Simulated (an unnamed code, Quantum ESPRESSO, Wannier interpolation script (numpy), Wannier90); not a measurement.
# Spin Hall response of HfOs, part 2 of 2

Wanted: a Wannier model of HfOs with spin–orbit coupling and its spin Hall conductivity.

Quantum ESPRESSO and Wannier90; PBE, plane waves, spinors with spin–orbit coupling; Wannier interpolation.

So far. Step 2 (Self-consistent run): The run, held to time reversal, converged; its Fermi energy lies at 20.13 eV on this program's zero.

## 7. Check of the interpolation

Level of this step: PBE plane-wave DFT on spinors with spin-orbit coupling, PseudoDojo norm-conserving fully relativistic potentials; Wannier interpolation (Wannier90).

Before any sum the model is held against the path.

The input, w.win:

```
(the same file with)
geninterp = true
```

The run is started by

```console
> OMP_NUM_THREADS=1 postw90.x w > geninterp.out
```

What it wrote:

```text
[excerpt: banners, tables of k-points and intermediate centres left out]
                                    SYSTEM
                                    ------
                              Lattice Vectors (Ang)
                    a_1     3.239000   0.000000   0.000000
                    a_2     0.000000   3.239000   0.000000
                    a_3     0.000000   0.000000   3.239000
                   Unit Cell Volume:      33.98074  (Ang^3)
                        Reciprocal-Space Vectors (Ang^-1)
                    b_1     1.939853   0.000000   0.000000
                    b_2     0.000000   1.939853   0.000000
                    b_3     0.000000   0.000000   1.939853
 *----------------------------------------------------------------------------*
 |   Site       Fractional Coordinate          Cartesian Coordinate (Ang)     |
 +----------------------------------------------------------------------------+
 | hf   1   0.00000   0.00000   0.00000   |    0.00000   0.00000   0.00000    |
 | os   1   0.50000   0.50000   0.50000   |    1.61950   1.61950   1.61950    |
 *----------------------------------------------------------------------------*
 *-------------------------------- POSTW90 -----------------------------------*
 |  Number of Wannier Functions               :                36             |
 |  Number of electrons per state             :                 1             |
 |  Scissor shift applied to conduction bands :             0.000             |
 |  Number of valence bands                   :       not defined             |
 |  Fermi energy (eV)                         :             0.000             |
 |  Output verbosity (1=low, 5=high)          :                 1             |
 |  Timing Level (1=low, 5=high)              :                 1             |
[... cut ...]
 |  Global interpolation k-points defined     :                 F             |
 *----------------------------------------------------------------------------*
 *----------------------------------------------------------------------------*
 *------------------------Generic Band Interpolation--------------------------*
 |  Compute Properties at given k-points      :                 T             |
 |  Calculate band gradients                  :                 F             |
 |  Write data into a single file             :                 T             |
 *----------------------------------------------------------------------------*
 *---------------------------------- K-MESH ----------------------------------*
 +----------------------------------------------------------------------------+
 |                    Distance to Nearest-Neighbour Shells                    |
 |                    ------------------------------------                    |
 |          Shell             Distance (Ang^-1)          Multiplicity         |
 |          -----             -----------------          ------------         |
 +----------------------------------------------------------------------------+
 | The b-vectors are chosen automatically                                     |
 | The following shells are used:                       1                     |
 +----------------------------------------------------------------------------+
 |                        Shell   # Nearest-Neighbours                        |
 |                        -----   --------------------                        |
 |                          1               6                                 |
 +----------------------------------------------------------------------------+
 | Completeness relation is fully satisfied [Eq. (B1), PRB 56, 12847 (1997)]  |
 +----------------------------------------------------------------------------+
 |                  b_k Vectors (Ang^-1) and Weights (Ang^2)                  |
 |                  ----------------------------------------                  |
 |            No.         b_k(x)      b_k(y)      b_k(z)        w_b           |
 |            ---        --------------------------------     --------        |
 +----------------------------------------------------------------------------+
 |                           b_k Directions (Ang^-1)                          |
 |                           -----------------------                          |
 |            No.           x           y           z                         |
 |            ---        --------------------------------                     |
 +----------------------------------------------------------------------------+
 Reading restart information from file w.chk :
 written on   at 19:54:58 ... done
 *---------------------------------------------------------------------------*
 |                      Generic Band Interpolation routines                  |
 *---------------------------------------------------------------------------*
 |                                All done.                                  |
 *---------------------------------------------------------------------------*
 *===========================================================================*
 *===========================================================================*
 All done: postw90 exiting
```

Wannier model against the run's bands. The electronic bands at the labelled points (eV, zero at the Fermi level; # counts the bands kept):

```
  point     #9    #10    #11    #12    #13    #14   #15   #16
      Γ  -1.47  -1.47  -0.87  -0.87   2.90   2.90  2.90  2.90
halfway  -1.35  -1.35  -0.70  -0.70   1.30   1.30  2.69  2.69
      X  -1.22  -1.22  -0.64  -0.64  -0.22  -0.22  1.41  1.41
halfway  -2.01  -2.01  -0.96  -0.96   0.94   0.94  1.78  1.78
      M   0.86   0.86   1.02   1.02   1.05   1.05  1.06  1.06
halfway  -1.98  -1.98  -0.99  -0.99   1.32   1.32  2.17  2.17
      Γ  -1.47  -1.47  -0.87  -0.87   2.90   2.90  2.90  2.90
halfway  -2.44  -2.44  -2.43  -2.43   2.60   2.60  2.68  2.68
      R  -1.50  -1.50  -1.50  -1.50   1.02   1.02  1.02  1.02
halfway  -2.25  -2.25  -1.15  -1.15   1.16   1.16  2.05  2.05
      X  -1.22  -1.22  -0.64  -0.64  -0.22  -0.22  1.41  1.41
```

The same for DFT:

```
point     #9    #10    #11    #12    #13    #14   #15   #16
    Γ  -1.47  -1.47  -0.87  -0.87   2.90   2.90  2.90  2.90
    X  -1.22  -1.22  -0.64  -0.64  -0.22  -0.22  1.41  1.41
    M   0.86   0.86   1.02   1.02   1.05   1.05  1.06  1.06
    Γ  -1.47  -1.47  -0.87  -0.87   2.90   2.90  2.90  2.90
    R  -1.50  -1.50  -1.50  -1.50   1.02   1.02  1.02  1.02
    X  -1.22  -1.22  -0.64  -0.64  -0.22  -0.22  1.41  1.41
```

This step gave:

```yaml
miss_along_the_path_near_the_fermi_energy_r_m_s: 0.0181 eV
miss_along_the_path_near_the_fermi_energy_largest: 0.0752 eV
```

## 8. Sums over the zone

Now the model is summed over the zone. Several meshes show the convergence; the finer ones use the symmetry of the state to skip equivalent points.

A script takes Wannier90's subspace and gauge as they are, with no iterations of its own, and reads the exact spin matrices. Pairs of states closer than 0.02 eV are damped in the spin and orbital sums (the key broadening serves the optics alone). Meshes are rounded to multiples of the Wannier mesh, and the results are averaged over the point group, which imposes its zeros and equalities. The key l_leaves_out drops the listed p shells from the orbital operator. 

The input, berry.in:

```
seed = w
model = wannier90
reduce_mesh = true
fermi_energy = 20.12559
temperature = 300
threads = 2
electrons = 12
meshes = 24 24 24  52 52 52  76 76 76
outer_window = 11.23 60.93
frozen_window = 11.23 23.13
l_leaves_out = 2 5  # p shells of the metals
broadening = 0.2
```

The run is started by

```console
> python berry.py berry.in
```

What it wrote:

```text
Wannier interpolation of Berry-phase quantities

 bands 74, functions 36, k-points 64 (4 4 4), neighbours 6
 states in the outer window: 64 to 72; frozen: 16 to 20
 subspace: Omega_I = 33.5052 A^2 [...]; least singular value of the projections 3.27e-02; [...]; share on the trial orbitals 0.9681
 total spread 56.8846 A^2
   n      centre (A)                     spread (A^2)
   1    0.0000    0.0000    0.0000     2.3024
   2    0.0000    0.0000    0.0000     2.3024
   3    0.0000    0.0000    0.0000     2.4422
   4    0.0000    0.0000    0.0000     2.4422
   5    0.0000    0.0000    0.0000     2.4422
   6    0.0000    0.0000    0.0000     2.4422
[...]
sums are averaged over 96 operations of the point group (48 with time reversal)
 Fermi level of the model for 12 electrons at 300 K: 20.3938 eV (+268 meV from the typed one)
 model ready after 5 s

 anomalous Hall conductivity at the Fermi level (S/cm)
   mesh            T = 0: yz          zx          xy    |  T: yz          zx          xy       seconds   points summed
   24   24   24          0.0         0.0         0.0  |         0.0         0.0         0.0      16.2     13824
   52   52   52          0.0         0.0         0.0  |         0.0         0.0         0.0       6.4      5376
   76   76   76          0.0         0.0         0.0  |         0.0         0.0         0.0      16.5     14080
 mesh 24 24 24: spin Hall z:xy x:yz y:zx     104.8     104.8     104.8; orbital    3331.5    3331.5    3331.5; Nernst   0.000   0.000   0.000
 mesh 52 52 52: spin Hall z:xy x:yz y:zx      94.6      94.6      94.6; orbital    3352.8    3352.8    3352.8; Nernst   0.000   0.000   0.000
 mesh 76 76 76: spin Hall z:xy x:yz y:zx      94.3      94.3      94.3; orbital    3356.2    3356.2    3356.2; Nernst   0.000   0.000   0.000
 largest part removed by the averaging on the shifted mesh 24 24 24 (noise of model and mesh): ahc 0, shc 21, ohc 90

 at the Fermi level, T = 300 K: states below 12.001, density of states 0.281 /eV a cell
[...]
plasma energies xx yy zz (eV):    4.032    4.032    4.032
[...]
spin Hall conductivity ((hbar/e) S/cm); rows current, columns field
   x         0.0        0.0        0.0
             0.0        0.0       94.3
             0.0      -94.3        0.0
   y         0.0        0.0      -94.3
             0.0        0.0        0.0
            94.3        0.0        0.0
   z         0.0       94.3        0.0
           -94.3        0.0        0.0
             0.0        0.0        0.0
 orbital (atom-centred) Hall conductivity ((hbar/e) S/cm); rows current, columns field
   x         0.0        0.0        0.0
             0.0        0.0     3356.2
             0.0    -3356.2        0.0
   y         0.0        0.0    -3356.2
             0.0        0.0        0.0
          3356.2        0.0        0.0
   z         0.0     3356.2        0.0
         -3356.2        0.0        0.0
             0.0        0.0        0.0
[...]
done after 44 s
```

The job ended after 44 s (2 threads; peak memory 0.35 GiB; 86 s of CPU time).

The model's Fermi energy had to move by over 0.25 eV to hold the electrons, so its sums are not taken as properties.

Read from the output:

```yaml
least_singular_value_of_the_projections: 0.03272
miss_along_the_path_near_the_fermi_energy_r_m_s: 0.0181 eV
miss_along_the_path_near_the_fermi_energy_largest: 0.0752 eV
```

## 9. Spin Hall conductivity by postw90

postw90 gives one component by its own formula, as a check of size and sign.

The input, w.win:

```
(the same file with)
berry = true
berry_task = shc
shc_method = qiao
berry_kmesh = 12 12 12
shc_alpha = 1
shc_beta = 2
shc_gamma = 3
kubo_adpt_smr = false
kubo_smr_fixed_en_width = 0.05
fermi_energy_min = 19.1256
fermi_energy_max = 21.1256
fermi_energy_step = 0.1
```

The run is started by

```console
> OMP_NUM_THREADS=1 mpirun -n 2 postw90.x w > shc.out
```

What it wrote:

```text
[excerpt: banners, tables of k-points and intermediate centres left out]
                                    SYSTEM
                                    ------
                              Lattice Vectors (Ang)
                    a_1     3.239000   0.000000   0.000000
                    a_2     0.000000   3.239000   0.000000
                    a_3     0.000000   0.000000   3.239000
                   Unit Cell Volume:      33.98074  (Ang^3)
                        Reciprocal-Space Vectors (Ang^-1)
                    b_1     1.939853   0.000000   0.000000
                    b_2     0.000000   1.939853   0.000000
                    b_3     0.000000   0.000000   1.939853
 *----------------------------------------------------------------------------*
 |   Site       Fractional Coordinate          Cartesian Coordinate (Ang)     |
 +----------------------------------------------------------------------------+
 | hf   1   0.00000   0.00000   0.00000   |    0.00000   0.00000   0.00000    |
 | os   1   0.50000   0.50000   0.50000   |    1.61950   1.61950   1.61950    |
 *----------------------------------------------------------------------------*
 *-------------------------------- POSTW90 -----------------------------------*
 |  Number of Wannier Functions               :                36             |
 |  Number of electrons per state             :                 1             |
 |  Scissor shift applied to conduction bands :             0.000             |
 |  Number of valence bands                   :       not defined             |
 |  Fermi energy     :      21 steps from   19.126 to   21.126 eV             |
 |  Output verbosity (1=low, 5=high)          :                 1             |
 |  Timing Level (1=low, 5=high)              :                 1             |
[... cut ...]
 +----------------------------------------------------------------------------+
 | Completeness relation is fully satisfied [Eq. (B1), PRB 56, 12847 (1997)]  |
 +----------------------------------------------------------------------------+
 |                  b_k Vectors (Ang^-1) and Weights (Ang^2)                  |
 |                  ----------------------------------------                  |
 |            No.         b_k(x)      b_k(y)      b_k(z)        w_b           |
 |            ---        --------------------------------     --------        |
 +----------------------------------------------------------------------------+
 |                           b_k Directions (Ang^-1)                          |
 |                           -----------------------                          |
 |            No.           x           y           z                         |
 |            ---        --------------------------------                     |
 +----------------------------------------------------------------------------+
 Reading restart information from file w.chk :
 written on   at 19:54:58 ... done
 Reading overlaps from w.mmn in get_AA_R
 Reading spin matrices from w.spn in get_SS_R : Created
 Reading spin matrices from w.spn in get_SHC_R : Created
 Reading overlaps from w.mmn in get_SHC_R
 Properties calculated in module  b e r r y
   * Spin Hall Conductivity
     Qiao's SHC (Phys.Rev.B 98.214402)
     Fermi energy scan
 Calculation started
   k-points       wall      diff
 Interpolation grid: 12 12 12
 Using fixed smearing
       fixed smearing width    0.050 eV
 Output data files related to Spin Hall conductivity:
   * w-shc-fermiscan.dat
 All done: postw90 exiting
```

T = 0 K, mesh [12, 12, 12]. Table of spin Hall conductivity, z:xy by shift of the Fermi energy, zero at the Fermi energy typed for the model:

```
shift of the Fermi energy (eV)  spin Hall conductivity, z:xy ((hbar/e) S/cm)
                        -1.000                                           103
                        -0.900                                          72.1
                        -0.800                                           306
                        -0.700                                           354
                        -0.600                                           156
                        -0.500                                           326
                        -0.400                                           501
                        -0.300                                           327
                        -0.200                                           242
                        -0.100                                           136
                         0.000                                           138
                         0.100                                           132
                         0.200                                          21.1
                         0.300                                          24.1
                         0.400                                           142
                         0.500                                           134
                         0.600                                           134
                         0.700                                           133
                         0.800                                         -3189
                         0.900                                          1383
                         1.000                                           848
```

The scan is centred on the Fermi energy typed for the model. At zero temperature and on this coarse mesh it is a rough check.

## 10. Outcome

```
Hall conductivities : none obtained
```

**Reading.** No Hall value is taken from this chain: the model's Fermi energy moved too far, as told above.

[Logs and program files are shortened in this print: banners, set-up blocks, solver, clock and traceback lines can be left out without a mark of their own.]

[Logs are printed without paths, hosts, clocks, repeated set-up lines and the standing remarks that a program may print on its own settings, such as how far it seeks lower states.]

[Hosts, paths, dates, database ids (printed as entryN), source tags and the programs' standing remarks are cut or masked in the printed files.]

[Where a cell is said to come from a database of computed structures, the database is the Materials Project.]

[Lattice constants of own cells that a recipe calls measured were typed without a cited source.]

[This study's Quantum ESPRESSO runs used version 7.5.]
